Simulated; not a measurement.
# The antisite Zn_Ca in CaZnC2O6 (R-3) at charge +1, part 2 of 2

How does the lattice of CaZnC2O6 (R-3) respond to Zn_Ca at charge +1, and which states lie at the filling edge? The model is a cell of 80 host atoms with 1 Ca taken out and 1 Zn put in.

Plane-wave PAW DFT, PBEsol; relaxation and single points of a defect supercell at fixed charge in a uniform background.

So far: Starting point; Relaxation, PBEsol.

**3. Single point**

Level of this step: plane-wave PAW DFT, PBEsol; single point of a charged defect supercell on the structure relaxed with PBEsol.

The relaxed structure is kept and the sampling changed to a 2×2×2 shifted mesh. This run also reports how far each state near the gap is spread, and the spin density at the nuclei.

The sampling is now a 2×2×2 shifted mesh.

Input file qp1_M1.point/input.yaml:

```yaml
crystal:
  checkpoint: "../qp1_M1.relax_smeared.run"
  host: checkpoint
total_charge: 1
basis:
  ecutwfc: 420
  xc_grid: 2
hamiltonian:
  xc: pbesol
kpoints:
  mp_grid: { grid: [2, 2, 2], shift: [0.5, 0.5, 0.5] }
magnetization:
  spin_polarized: true
  initial_magnetization: 1
  spin_locking: { lock_magnetization: hard }
scf:
  occupations: { method: fermi_dirac, width: 0.01 }
  max_iter: 100
output:
  forces: true
  eigenvalues: true
  charged_corrections:
    epsilon: [3.38, 3.38, 2.61]
    static_epsilon: [10.54, 10.54, 8.61]
    defect_position: [0.5, 0.5, 0.5]
  eigenstates: { localisation: true }
  populations: true
  efg: {}
checkpoint:
  read: "../qp1_M1.relax_smeared.run"
  write: "../qp1_M1.point.run"
  compress: false
  write_wavefunctions: false
  write_every: 100000
```

Command:

```bash
dft run input.yaml --threads 4 --pin off --max-ram 7536MiB --backend cpu --events-out ev --progress --plain --runs-dir out
```

Numbers of over 12 decimals in the logs are rounded to 6 here.

What it wrote:

```text
[...]
crystal.checkpoint: the structure is that of <dir>, a `relax` run, at its step 5: its result, under pbesol at a charge of 1 e; 80 atoms read, 0 with a starting moment; crystal.structure_sha256 for this input is
[...]
Crystal: 80 atoms, lattice volume = 851.613 Å³
Basis set: ecut = 420 eV, 16631 PW (Γ), exchange–correlation on 162×162×162 points (8 copies of the dense FFT grid, shifted against one another)
Bands: 345, of which v1, the nominal top of the filled ones, is band 265 counted from 1 (264 counted from 0)
Symmetry: 1 space group operations
[...]
k-points: 4 of 8 (time reversal used)
[...]
Stability of the state it starts from, as read at its close in the collinear treatment: not read negative (Ritz values of 1 − χ₀K, real part plus size of imaginary part, from 1.1 to 1.1, by its mixing steps under no symmetry); [...]
Starting moments: Σ|m| = 1 μB on 80 of 80 sites; this step starts from the density that it was given
[...]
iter 1 solved again at ethr=2.42e-6 eV; its pass at ethr=3.10e-3 eV (dr2=1.28e-2 eV) is discarded
[...]
SCF iter  11: F=-72983.111515 eV  HF=-72983.111515 eV  |F-HF|=0.00e0  |Δ(HF+E_count)|=  6.84e-10  Δρ=2.36e-7 (↑1.82e-7 ↓2.36e-7)  dr2=1.43e-9  dr2_m=7.01e-11  M=1.000 μB ∫|m|=1.126 μB  ethr=3.40e-12  ⟨swp⟩=3.0  Hψ=4989  notcnv=0
SCF 1 converged in 11 iterations: F = -72983.111515 eV  dr2 = 1.43e-9
[...]
SCF converged after 11 iterations
[...]
Magnetization: 1.0000 μB (265.0000 up, 264.0000 down)
Absolute magnetization: 1.1283 μB (∫|ρ↑−ρ↓|, with the PAW one-centre terms)
[...]
Per-site moments (μB) at R_I (Å): [(-8.170420168318364e-5, 0.971647), (0.010011, 0.866791), (-0.000654499, 0.532039), [... 77 left out ...]
Free energy (F): -72983.111515 eV
[...]
Internal energy: -72983.104990 eV  (E = F + TS)
E sigma→0 (E₀):  -72983.108252 eV
Entropy (-TS):   -0.006525 eV (-0.082 meV/atom)
Fermi energy:    5.413052 (↑ 7.472879, ↓ 5.413052) eV
[...]
--- Forces (eV/Å), atoms counted from 1 ---
  atom   1  Ca    -0.00123500     0.00042246     0.00102474
  atom   2  Zn     0.00029590    -0.00036746     0.01517118
  [... 17 atoms left out ...]
  atom  20  O      0.01410938    -0.00386333     0.01499958
  [... 2 atoms left out ...]
  atom  23  C     -0.00518133    -0.01943062    -0.00123229
  [... 5 atoms left out ...]
  atom  29  O     -0.01137877    -0.01015456     0.01627515
  [... 4 atoms left out ...]
  atom  34  C      0.01426102    -0.01540141     0.00227620
  atom  35  O      0.00463343    -0.01554594    -0.01391485
  [... 12 atoms left out ...]
  atom  48  O     -0.00627663     0.01545062     0.01323659
  [... 7 atoms left out ...]
  atom  56  O      0.01146198     0.01013104    -0.01672367
  [... 7 atoms left out ...]
  atom  64  C     -0.01778363    -0.00521011     0.00266936
  [... 2 atoms left out ...]
  atom  67  O     -0.01536095     0.00457788    -0.01506829
  [... 3 atoms left out ...]
  atom  71  Zn     0.00094186    -0.00031327     0.00021969
  [... 9 atoms left out ...]
  max |Σ_I F_I| component: 4.21e-6 eV/Å
--- PAW observables at the nuclei: V_zz in 10²¹ V/m², potentials from the cell's mean, atoms counted from 1 ---
  [... 38 lines on atoms farther from the defect left out ...]
  atom  20  O  V_zz =   +10.980012   η = 0.9878   by run symmetry: allowed
            electrostatic potential = -620.434959 V   contact ρ = 2143.131506 e/Å³   contact ρ_s (e/Å³): all electrons +0.006399, valence +0.042915
  [... 4 lines on atoms farther from the defect left out ...]
  atom  23  C  V_zz =    +2.420386   η = 0.0155   by run symmetry: allowed
[...]
atom  29  O  V_zz =   +10.986371   η = 0.9882   by run symmetry: allowed
[...]
atom  34  C  V_zz =    +2.420387   η = 0.0157   by run symmetry: allowed
[...]
atom  35  O  V_zz =   +10.984367   η = 0.9867   by run symmetry: allowed
[...]
atom  48  O  V_zz =   +10.985328   η = 0.9874   by run symmetry: allowed
[...]
atom  56  O  V_zz =   +10.983195   η = 0.9879   by run symmetry: allowed
[...]
atom  64  C  V_zz =    +2.420449   η = 0.0157   by run symmetry: allowed
[...]
atom  67  O  V_zz =   +10.986079   η = 0.9872   by run symmetry: allowed
[...]
atom  71  Zn V_zz =    -1.103896   η = 0.0245   by run symmetry: allowed
[...]
F Makov-Payne    = n/a  (the rows are of the electrons' constant alone; dft place-levels tells what screens the charge)
[...]
--- Band table (eV; the first three rows and the last of 8) ---
[...]
[... further k-points left out ...]
--- Löwdin populations: 80 sites ---
  site symbol       q [e]    m [muB]
     0     Ca      8.2920    -0.0003
     1     Zn     10.4990     0.0075
  [... 17 atoms left out ...]
    19      O      6.6152     0.0236
  [... 2 atoms left out ...]
    22      C      3.2918    -0.0029
  [... 5 atoms left out ...]
    28      O      6.6154     0.0235
  [... 4 atoms left out ...]
    33      C      3.2918    -0.0029
    34      O      6.6153     0.0237
  [... 12 atoms left out ...]
    47      O      6.6153     0.0236
  [... 7 atoms left out ...]
    55      O      6.6153     0.0236
  [... 7 atoms left out ...]
    63      C      3.2919    -0.0029
  [... 2 atoms left out ...]
    66      O      6.6154     0.0235
  [... 3 atoms left out ...]
    70     Zn     10.5215     0.0043
  [... 9 atoms left out ...]
  spilling = 0.010178 (of n_electrons = 529.000000)
```

Elapsed: 3.8 min, on 4 threads of Arm Neoverse V2, shared host; peak memory 5.8 GiB.

Under PBEsol at a 2×2×2 shifted mesh the largest force component on this structure is 0.02 eV/Å.

States next to the filling edge at the first k-point, on the run's own zero (eigenstates.tsv). The participation number counts the atoms that a state is spread over, of 80; bands count from 0.

```
spin  band  energy (eV)  occupation  participation  largest share on  share
down   256        4.974        1.00           25.5               O16   0.06
down   257        5.043        1.00           27.7               O20   0.07
down   258        5.043        1.00           27.7               O35   0.07
down   259        5.333        1.00           27.7               O40   0.05
down   260        5.375        0.98           32.4               O48   0.05
down   261        5.376        0.98           32.3               O56   0.06
down   262        5.459        0.01           27.4               O50   0.05
down   263        5.462        0.01           31.0               O75   0.05
down   264        5.462        0.01           30.2               O10   0.06
down   265        9.538        0.00           57.7               Zn2   0.03
down   266        9.700        0.00           56.5              Zn71   0.06
  up   259        5.284        1.00           27.5               O40   0.05
  up   260        5.314        1.00           32.3               O48   0.06
  up   261        5.314        1.00           32.2                O7   0.05
  up   262        5.399        1.00           31.0               O38   0.05
  up   263        5.399        1.00           31.2               O10   0.06
  up   264        5.408        1.00           27.1               O19   0.05
  up   265        9.532        0.00           57.5               Zn2   0.03
  up   266        9.692        0.00           56.5              Zn71   0.06
  up   267       10.025        0.00           23.9              Zn71   0.12
  up   268       10.450        0.00           42.5               C24   0.04
  up   269       10.591        0.00           13.4               C73   0.17
```

Valence electrons by atom (Löwdin), nearest atoms first, with the excess over far atoms of the same element, which can also hold differences between inequivalent host sites (the log counts sites from 0):

```
atom  distance from the centre (Å)  electrons  excess
Zn71                          0.01     10.521   0.022
 O29                          2.18      6.615  -0.020
 O67                          2.18      6.615  -0.020
 O48                          2.19      6.615  -0.020
 O35                          2.19      6.615  -0.020
 O20                          2.19      6.615  -0.020
 O56                          2.19      6.615  -0.020
 C23                          3.05      3.292  -0.007
```

The atoms' spheres hold 0.66 of the 1 μB, none over 0.02 μB.

Contact couplings A = (2/3) μ0 ge μB gN μN ρs / (2S h), for each element's most abundant magnetic isotope:

```
atom  isotope  distance from the centre (Å)  contact spin density (e/Å³)  A (MHz)
Zn71     67Zn                          0.01                       -0.141     -5.8
 Zn2     67Zn                          6.14                       -0.100     -4.2
Zn72     67Zn                          6.14                       -0.100     -4.2
Zn12     67Zn                          3.80                      -0.0815     -3.4
Zn52     67Zn                          3.81                      -0.0815     -3.4
Zn42     67Zn                          3.80                      -0.0814     -3.4
Zn32     67Zn                          3.80                      -0.0811     -3.4
Zn62     67Zn                          3.80                      -0.0810     -3.4
Zn22     67Zn                          3.79                      -0.0810     -3.4
 C53      13C                          6.14                      -0.0115     -1.9
```

From the caveats of place-levels on the PBEsol run of this state at a 2×2×2 shifted mesh, each cut to its opening words:

- charge +1 (1 μB): it parts from the run at its places by a charge that spreads by about 3.9 Å along one vector (1.4 Å or more is wide), by its potential at epsilon [3.38, 3.38, [...]
- charge +1 (1 μB): a band-filling correction moves a carrier to the host's band edge, which changes its energy by -0.247 eV
- charge +1 (1 μB): the far atoms show a dipole or second moment of the defect's charge, for which the correction takes or leaves out 0.117 eV: further moments aren't read, and [...]
- charge +1 (1 μB): its displacements don't fall off away from the defect: farther atoms stand 0.026 Å off the host's places

**4. Summary of results**

```yaml
charge: +1
total_moment: 1.00 μB, locked in the input
energy_gained_in_the_first_finished_relaxation_of_this_state_as_set_up: 3.02 eV, from the randomly displaced start
largest_displacement_from_the_ideal_sites: 0.18 Å
neighbours_of_zn71: O 2.19, O 2.19, O 2.19, O 2.19, O 2.19, O 2.19 Å
move_of_zn71_off_its_site: 0.00 Å
states_at_the_filling_edge: filled in part
```

In words: At charge +1 the cell relaxes by 3.02 eV from its start (a figure that depends in part on that start) in its first finished relaxation; after the last one (PBEsol) atoms stand up to 0.18 Å from the ideal sites. place-levels (PBEsol) holds charge +1 at 1 μB, and puts (+1/0) at 0.00 eV (with band filling) above the valence top, with a gap of 4.05 eV. The energy fell by 3.024 eV from the randomly displaced start; against the sites as typed, O35 ends farthest off, by 0.18 Å, once the mean shift is taken out. Against a neutral run at the same places, place-levels reads the difference in charge as wide (3.89 Å where it is widest against the cell, wide from 1.40 Å); the carrier so read can be that of either run. Under PBEsol at a 2×2×2 shifted mesh, some levels at the filling edge are filled in part, under a smearing of 0.01 eV. Under PBEsol at a 2×2×2 shifted mesh, the place-levels run that reads this state adds a band-filling term of -0.25 eV, which it does where it finds carriers beyond a band edge of the host. Under PBEsol the spin or a carrier reads as spread out; as far as it is, those hyperfine couplings shrink as the cell grows and aren't those of a centre alone. Fixed occupations did not converge here, and a width of 0.01 eV did. Limits: PBEsol makes the gap too small and tends to spread out bound carriers.

[Logs are printed without paths, hosts, clocks, repeated set-up lines and the standing remarks that a program may print on its own settings, such as how far it seeks lower states.]

[Hosts, paths, dates, database ids (printed as entryN), source tags and the programs' standing remarks are cut or masked in the printed files.]

[A defect's name tells the site on which it was built; relaxed atoms can leave that site.]

[For some hosts the program warned that the k-mesh of the response run may be too coarse for force constants and the static dielectric constant; such warnings are not shown here.]
